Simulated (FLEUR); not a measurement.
# Fe3Ge: which magnetic order is lowest, part 3 of 3

Aim: find out whether Fe3Ge carries moments, and which collinear order costs least.

FLEUR MaX-R8.1; PBE; all-electron FLAPW, Dirac cores, scalar-relativistic bands.

So far, largest spin moment in the muffin-tin sphere (μB): step 2 (start 1: ferro +++) 2.27; step 4 (start 3: antiferro q=(0,0,1/2) +-+--+) 2.13; step 5 (order 4, typed as antiferro q=(1/2,1/2,1/2) +-+-+-) 2.10.

## (6) Run 5 (no spin polarisation)

A spinless run gives the zero against which the gain from the moments is read.

The k list default-1 (kpts.xml, not shown) is a Γ-centred 8×8×8 mesh.

inp.xml reads:

```
<?xml version="1.0" encoding="UTF-8" standalone="no"?>
<fleurInput fleurInputVersion="0.39">
   <comment>
      Fe3Ge
   </comment>
   <calculationSetup>
      <cutoffs Kmax="3.6" Gmax="10.8" GmaxXC="10.8" numbands="0"/>
      <scfLoop itmax="90" minDistance="0.00002" maxIterBroyd="15" imix="Anderson" alpha="0.05" precondParam="0.0" spinf="2.0" sdNocoIR="T"/>
      <coreElectrons ctail="T" frcor="F" kcrel="0" coretail_lmax="0"/>
      <xcFunctional name="pbe" relativisticCorrections="F"/>
      <magnetism jspins="1"/>
      <soc l_soc="F" theta="0.0" phi="0.0" spav="F"/>
      <expertModes spex="0" secvar="F"/>
      <geometryOptimization l_f="F" forcealpha="1.0" forcemix="BFGS" epsdisp="0.00001" epsforce="0.00001"/>
      <ldaU l_linMix="F" mixParam="0.05" spinf="1.0"/>
   </calculationSetup>
   <cell>
      <bzIntegration valenceElectrons="62.0" mode="hist" fermiSmearingEnergy="0.00183747">
         <kPointListSelection listName="default-1"/>
         <xi:include xmlns:xi="http://www.w3.org/2001/XInclude" href="kpts.xml"> </xi:include>
      </bzIntegration>
      <xi:include xmlns:xi="http://www.w3.org/2001/XInclude" href="sym.xml"> </xi:include>
      <bulkLattice scale="1.0">
         <bravaisMatrix>
            <row-1>    6.9173434617558840     0.0000000000000000     0.0000000000000000</row-1>
            <row-2>    0.0000000000000000     6.9173434617558840     0.0000000000000000</row-2>
            <row-3>    0.0000000000000000     0.0000000000000000     6.9173434617558840</row-3>
         </bravaisMatrix>
      </bulkLattice>
   </cell>
   <atomSpecies>
      <species name="Iron (Fe)" element="Fe" atomicNumber="26">
         <mtSphere radius="2.38" gridPoints="787" logIncrement="0.016"/>
         <atomicCutoffs lmax="8" lnonsphr="6"/>
         <electronConfig flipSpins="F">
            <coreConfig>(1s1/2) (2s1/2) (2p1/2) (2p3/2)</coreConfig>
            <valenceConfig>(3s1/2) (3p1/2) (3p3/2) (4s1/2) (3d3/2) (3d5/2)</valenceConfig>
            <stateOccupation state="(3d3/2)" spinUp="1.200000" spinDown="1.200000"/>
            <stateOccupation state="(3d5/2)" spinUp="1.800000" spinDown="1.800000"/>
         </electronConfig>
         <energyParameters s="4" p="4" d="3" f="4"/>
         <lo type="SCLO" l="0" n="3" eDeriv="0"/>
         <lo type="SCLO" l="1" n="3" eDeriv="0"/>
      </species>
      <species name="Germanium (Ge)" element="Ge" atomicNumber="32">
         <mtSphere radius="2.38" gridPoints="787" logIncrement="0.016"/>
         <atomicCutoffs lmax="8" lnonsphr="6"/>
         <electronConfig flipSpins="F">
            <coreConfig>(1s1/2) (2s1/2) (2p1/2) (2p3/2) (3s1/2) (3p1/2) (3p3/2)</coreConfig>
            <valenceConfig>(4s1/2) (3d3/2) (3d5/2) (4p1/2) (4p3/2)</valenceConfig>
            <stateOccupation state="(4p1/2)" spinUp="0.333333" spinDown="0.333333"/>
            <stateOccupation state="(4p3/2)" spinUp="0.666667" spinDown="0.666667"/>
         </electronConfig>
         <energyParameters s="4" p="4" d="3" f="4"/>
      </species>
   </atomSpecies>
   <atomGroups>
      <atomGroup species="Iron (Fe)">
         <relPos label="                   1">.0000000000 1.000/2.000 1.000/2.000</relPos>
         <relPos label="                   2">1.000/2.000 1.000/2.000 .0000000000</relPos>
         <relPos label="                   3">1.000/2.000 .0000000000 1.000/2.000</relPos>
         <force calculate="T" relaxXYZ="TTT"/>
      </atomGroup>
      <atomGroup species="Germanium (Ge)">
         <relPos label="                   4">.0000000000 .0000000000 .0000000000</relPos>
         <force calculate="T" relaxXYZ="TTT"/>
      </atomGroup>
   </atomGroups>
   <output dos="F" band="F" slice="F">
      <bandDOS minEnergy="-.5*Htr" maxEnergy="0.5*Htr" sigma="0.015" storeEVData="T"/>
      <plotting iplot="0" polar="F">
         <plot TwoD="T" vec1="  1.0  0.0  0.0" vec2="  0.0  1.0  0.0" vec3="  0.0  0.0  1.0" zero="  0.0  0.0  0.0" file="plot"/>
      </plotting>
      <moessbauerParams electricFieldGradient="F" isomerShift="F" coreHyperfine="F" valenceHyperfine="F"/>
   </output>
</fleurInput>
```

crystal.txt reads:

```
Fe3Ge
&input film=F cartesian=F /
3.66050052000  0.00000000000  0.00000000000
0.00000000000  3.66050052000  0.00000000000
0.00000000000  0.00000000000  3.66050052000
1.8897261246
1.0 1.0 1.0

4
26 0.00000000000  0.50000000000  0.50000000000
26 0.50000000000  0.50000000000  0.00000000000
26 0.50000000000  0.00000000000  0.50000000000
32 0.00000000000  0.00000000000  0.00000000000

&kpt div1=8 div2=8 div3=8 gamma=T /
```

On the command line:

```sh
$ OMP_NUM_THREADS=1 inpgen -f crystal.txt > inpgen.log  # inp.xml is then edited as shown
$ OMP_NUM_THREADS=1 mpirun -n 4 fleur_MPI > fleur.log
```

What it wrote:

```text
[banner, memory and clock lines left out]
Welcome to FLEUR        (www.flapw.de)
      MaX-Release 8.1          (www.max-centre.eu)

 ========== k-point set info ==========
 Selected k-point list: default-1
 k-point list type: mesh
 0 x 0 x 0
 Number of k points: 36

 [... set-up left out ...]
 Iteration:     1   Distance:       8.96983501 me/bohr^3
 Iteration:     2   Distance:       7.81838589 me/bohr^3
 Iteration:     3   Distance:       5.74288689 me/bohr^3
 Iteration:     4   Distance:       2.41620157 me/bohr^3
 Iteration:     5   Distance:       2.10865587 me/bohr^3
[...]
<FermiEnergy value="0.3640382062" units="Htr"/>
         [... left out ...]
         <totalEnergy value="    -5917.4446505221" units="Htr">
            <sumOfEigenvalues value="    -3408.8100651973">
               <coreElectrons value="-3365.5337247389"/>
               <valenceElectrons value="-43.2763404584"/>
            </sumOfEigenvalues>
         [... left out ...]
            <freeEnergy value="-5917.4484783166"/>
            <extrapolationTo0K value="-5917.4465644194"/>
         </totalEnergy>
         <densityConvergence units="me/bohr^3">
            <chargeDensity spin="1" distance="0.0000033443"/>
         </densityConvergence>
      </iteration>
```

Run time: 11 s. Hardware: 4 MPI ranks of Intel Xeon 6975P-C (Granite Rapids), shared host; peak memory 0.2 GiB; 43 s of CPU time.

Numbers from this step:

```yaml
free_energy: -161021.9761 eV
program_s_band_gap_on_this_mesh_in_a_metal_only_a_level_spacing: 0.01062 eV
final_state: non-magnetic (no spin polarisation)
```

It lies 483 meV a seeded atom over the first start.

## (7) The states side by side

Free energies are divided by the number of seeded atoms, so that cells of unlike size compare. Wavevectors q in the names are fractions of the primitive cell's reciprocal vectors.

Orders:

```tsv
start	final state	typed order kept	energy over the lowest (meV a seeded atom)	largest sphere moment (μB)	net moment (μB a primitive cell)	mesh matched	CPU time (s)
ferro +++	ferromagnetic, with opposed induced moments	yes	0	2.27	6.567	yes	73.15
antiferro q=(0,0,1/2) +-+--+	antiferromagnetic	yes	203.8	2.132	0	yes	775.5
antiferro q=(1/2,1/2,1/2) +-+-+-	antiferromagnetic	yes	143.1	2.099	0	yes	949.6
no spin polarisation	non-magnetic	-	482.8	0	0	yes	42.68
```

## (8) Spin–orbit coupling, moments along [001]

Spin–orbit coupling ties the spins to the lattice and lets orbital moments form.

A new self-consistent run of the start ferro +++, with the moments along z.

inp.xml reads:

```
<?xml version="1.0" encoding="UTF-8" standalone="no"?>
<fleurInput fleurInputVersion="0.39">
   <comment>
      Fe3Ge
   </comment>
   <calculationSetup>
      <cutoffs Kmax="3.6" Gmax="10.8" GmaxXC="10.8" numbands="142"/>
      <scfLoop itmax="90" minDistance="0.00002" maxIterBroyd="15" imix="Anderson" alpha="0.05" precondParam="0.0" spinf="2.0" sdNocoIR="T"/>
      <coreElectrons ctail="T" frcor="F" kcrel="0" coretail_lmax="0"/>
      <xcFunctional name="pbe" relativisticCorrections="F"/>
      <magnetism jspins="2"/>
      <soc l_soc="T" theta="0.0" phi="0.0" spav="F"/>
      <expertModes spex="0" secvar="F"/>
      <geometryOptimization l_f="F" forcealpha="1.0" forcemix="BFGS" epsdisp="0.00001" epsforce="0.00001"/>
      <ldaU l_linMix="F" mixParam="0.05" spinf="1.0"/>
   </calculationSetup>
   <cell>
      <bzIntegration valenceElectrons="62.0" mode="hist" fermiSmearingEnergy="0.00183747">
         <kPointListSelection listName="default-1"/>
         <xi:include xmlns:xi="http://www.w3.org/2001/XInclude" href="kpts.xml"> </xi:include>
      </bzIntegration>
      <xi:include xmlns:xi="http://www.w3.org/2001/XInclude" href="sym.xml"> </xi:include>
      <bulkLattice scale="1.0">
         <bravaisMatrix>
            <row-1>    6.9173434617558840     0.0000000000000000     0.0000000000000000</row-1>
            <row-2>    0.0000000000000000     6.9173434617558840     0.0000000000000000</row-2>
            <row-3>    0.0000000000000000     0.0000000000000000     6.9173434617558840</row-3>
         </bravaisMatrix>
      </bulkLattice>
   </cell>
   <atomSpecies>
      <species name="Iron (Fe) 2.800" element="Fe" atomicNumber="26">
         <mtSphere radius="2.38" gridPoints="787" logIncrement="0.016"/>
         <atomicCutoffs lmax="8" lnonsphr="6"/>
         <electronConfig flipSpins="F">
            <coreConfig>(1s1/2) (2s1/2) (2p1/2) (2p3/2)</coreConfig>
            <valenceConfig>(3s1/2) (3p1/2) (3p3/2) (4s1/2) (3d3/2) (3d5/2)</valenceConfig>
            <stateOccupation state="(3d3/2)" spinUp="1.4" spinDown="1.0"/>
            <stateOccupation state="(3d5/2)" spinUp="3.0" spinDown="0.6"/>
         </electronConfig>
         <energyParameters s="4" p="4" d="3" f="4"/>
         <lo type="SCLO" l="0" n="3" eDeriv="0"/>
         <lo type="SCLO" l="1" n="3" eDeriv="0"/>
      </species>
      <species name="Germanium (Ge)" element="Ge" atomicNumber="32">
         <mtSphere radius="2.38" gridPoints="787" logIncrement="0.016"/>
         <atomicCutoffs lmax="8" lnonsphr="6"/>
         <electronConfig flipSpins="F">
            <coreConfig>(1s1/2) (2s1/2) (2p1/2) (2p3/2) (3s1/2) (3p1/2) (3p3/2)</coreConfig>
            <valenceConfig>(4s1/2) (3d3/2) (3d5/2) (4p1/2) (4p3/2)</valenceConfig>
            <stateOccupation state="(4p1/2)" spinUp="0.333333" spinDown="0.333333"/>
            <stateOccupation state="(4p3/2)" spinUp="0.666667" spinDown="0.666667"/>
         </electronConfig>
         <energyParameters s="4" p="4" d="3" f="4"/>
      </species>
   </atomSpecies>
   <atomGroups>
      <atomGroup species="Iron (Fe) 2.800">
         <relPos label="                   1">.0000000000 1.000/2.000 1.000/2.000</relPos>
         <relPos label="                   3">1.000/2.000 .0000000000 1.000/2.000</relPos>
         <force calculate="T" relaxXYZ="TTT"/>
      </atomGroup>
      <atomGroup species="Iron (Fe) 2.800">
         <relPos label="                   2">1.000/2.000 1.000/2.000 .0000000000</relPos>
         <force calculate="T" relaxXYZ="TTT"/>
      </atomGroup>
      <atomGroup species="Germanium (Ge)">
         <relPos label="                   4">.0000000000 .0000000000 .0000000000</relPos>
         <force calculate="T" relaxXYZ="TTT"/>
      </atomGroup>
   </atomGroups>
   <output dos="F" band="F" slice="F">
      <bandDOS minEnergy="-.5*Htr" maxEnergy="0.5*Htr" sigma="0.015" storeEVData="T"/>
      <plotting iplot="0" polar="F">
         <plot TwoD="T" vec1="  1.0  0.0  0.0" vec2="  0.0  1.0  0.0" vec3="  0.0  0.0  1.0" zero="  0.0  0.0  0.0" file="plot"/>
      </plotting>
      <moessbauerParams electricFieldGradient="F" isomerShift="F" coreHyperfine="F" valenceHyperfine="F"/>
   </output>
</fleurInput>
```

crystal.txt reads:

```
Fe3Ge
&input film=F cartesian=F /
3.66050052000  0.00000000000  0.00000000000
0.00000000000  3.66050052000  0.00000000000
0.00000000000  0.00000000000  3.66050052000
1.8897261246
1.0 1.0 1.0

4
26 0.00000000000  0.50000000000  0.50000000000 : 2.800
26 0.50000000000  0.50000000000  0.00000000000 : 2.800
26 0.50000000000  0.00000000000  0.50000000000 : 2.800
32 0.00000000000  0.00000000000  0.00000000000

&soc 0.0000000 0.0000000 /
&kpt div1=8 div2=8 div3=8 gamma=T /
```

What it wrote:

```text
[banner, memory and clock lines left out]
Welcome to FLEUR        (www.flapw.de)
      MaX-Release 8.1          (www.max-centre.eu)

 ========== k-point set info ==========
 Selected k-point list: default-1
 k-point list type: mesh
 0 x 0 x 0
 Number of k points: 92

 [... set-up left out ...]
 Iteration:     1   Distance:      11.85782735 me/bohr^3
 Iteration:     2   Distance:      11.33807342 me/bohr^3
 Iteration:     3   Distance:       7.10716980 me/bohr^3
 Iteration:     4   Distance:       4.30498435 me/bohr^3
 Iteration:     5   Distance:       3.85881560 me/bohr^3
 Iteration:     6   Distance:       1.33635707 me/bohr^3
 Iteration:     7   Distance:       1.28007776 me/bohr^3
 Iteration:     8   Distance:       0.75863046 me/bohr^3
 Iteration:     9   Distance:       0.72026796 me/bohr^3
 Iteration:    10   Distance:       0.22141485 me/bohr^3
 Iteration:    11   Distance:       0.20870332 me/bohr^3
 Iteration:    12   Distance:       0.03881294 me/bohr^3
 Iteration:    13   Distance:       0.07828399 me/bohr^3
 Iteration:    14   Distance:       0.02003703 me/bohr^3
[... lines left out ...]
 Iteration:    19   Distance:       0.00163332 me/bohr^3
 Iteration:    20   Distance:       0.00068288 me/bohr^3
 Iteration:    21   Distance:       0.00029119 me/bohr^3
 Iteration:    22   Distance:       0.00027802 me/bohr^3
 Iteration:    23   Distance:       0.00006444 me/bohr^3
 Iteration:    24   Distance:       0.00002336 me/bohr^3
 Iteration:    25   Distance:       0.00001795 me/bohr^3

 ********************************************************************
 Run finished successfully
 Stop message:
   all done
 ********************************************************************

--- out.xml (last complete iteration) ---
<iteration numberForCurrentRun="   25" overallNumber="   25">
         [... left out ...]
         <bandgap value="0.0003408286" units="eV"/>
         <sumValenceSingleParticleEnergies value="-43.1869296015" units="Htr"/>
         <FermiEnergy value="0.3862746323" units="Htr"/>
         [... left out ...]
         <magneticMomentsInMTSpheres units="muBohr">
            <globalMagMoment atomType="1" vec="0.00000   0.00000   2.26904"/>
            <globalMagMoment atomType="2" vec="0.00000   0.00000   2.26909"/>
            <globalMagMoment atomType="3" vec="0.00000   0.00000  -0.14334"/>
         </magneticMomentsInMTSpheres>
         <orbitalMomentsInMTSpheres units="muBohr">
            <globalMagMoment atomType="1" vec="0.00000   0.00000   0.05302"/>
            <globalMagMoment atomType="2" vec="0.00000   0.00000   0.05847"/>
            <globalMagMoment atomType="3" vec="0.00000   0.00000  -0.00046"/>
         </orbitalMomentsInMTSpheres>
         [... left out ...]
         <totalEnergy value="    -5917.5028655604" units="Htr">
            <sumOfEigenvalues value="    -3408.2866668556">
               <coreElectrons value="-3365.0997372542"/>
               <valenceElectrons value="-43.1869296015"/>
            </sumOfEigenvalues>
         [... left out ...]
            <freeEnergy value="-5917.5036549246"/>
            <extrapolationTo0K value="-5917.5032602425"/>
         </totalEnergy>
         <densityConvergence units="me/bohr^3">
            <chargeDensity spin="1" distance="0.0000095546"/>
            <chargeDensity spin="2" distance="0.0000090878"/>
            <overallChargeDensity distance="0.0000050412"/>
            <spinDensity distance="0.0000179540"/>
         </densityConvergence>
      </iteration>
```

It took 3.2 min on 4 MPI ranks; peak memory 0.58 GiB; 13 min of CPU time.

Spin moment in the muffin-tin sphere by atom:

```tsv
atom	spin moment in the muffin-tin sphere (μB)
Fe1	2.27
Fe2	2.27
Fe3	2.27
Ge4	-0.14
```

Numbers from this step:

| Quantity | Value |
| --- | --- |
| free energy | -161023.4776 eV |
| program's band gap on this mesh (in a metal only a level spacing) | 3.41e-4 eV |
| magnetization | 6.564 μB |
| final state | ferromagnetic, with opposed induced moments |
| orbital moment along the spin | 0.05847 μB |

Orbital moment in the sphere, along the spin axis by atom:

```tsv
atom	orbital moment in the sphere, along the spin axis (μB)
Fe1	0.0530
Fe2	0.0585
Fe3	0.0530
Ge4	-0.0005
```

## (9) Results

```yaml
lowest_state_found: ferromagnetic (typed ferro +++)
largest_site_spin_moment: 2.27 μB
next_finished_state: antiferromagnetic, 143 meV a seeded atom higher
energy_gained_by_spin_polarisation: 483 meV a seeded atom
orbital_moment_on_the_atom_of_largest_spin_along_its_spin_spin_orbit_run: 0.0585 μB
```

The lowest state found is ferromagnetic, reached from the start ferro +++, with moments up to 2.27 μB. The next finished state costs 143 meV a seeded atom. 1 start gave no converged result and is missing from the ranking; where cut off, the energy had nearly settled 149 meV a seeded atom over the lowest. The orbital moment is parallel to the spin. This is the lowest of 4 finished starts, no proof of the ground state.

[Logs and program files are shortened in this print: banners, set-up blocks, solver, clock and traceback lines can be left out without a mark of their own.]

[Logs are printed without paths, hosts, clocks, repeated set-up lines and the standing remarks that a program may print on its own settings, such as how far it seeks lower states.]

[Hosts, paths, dates, database ids (printed as entryN), source tags and the programs' standing remarks are cut or masked in the printed files.]

[Where a cell is said to come from a database of computed structures, the database is the Materials Project.]
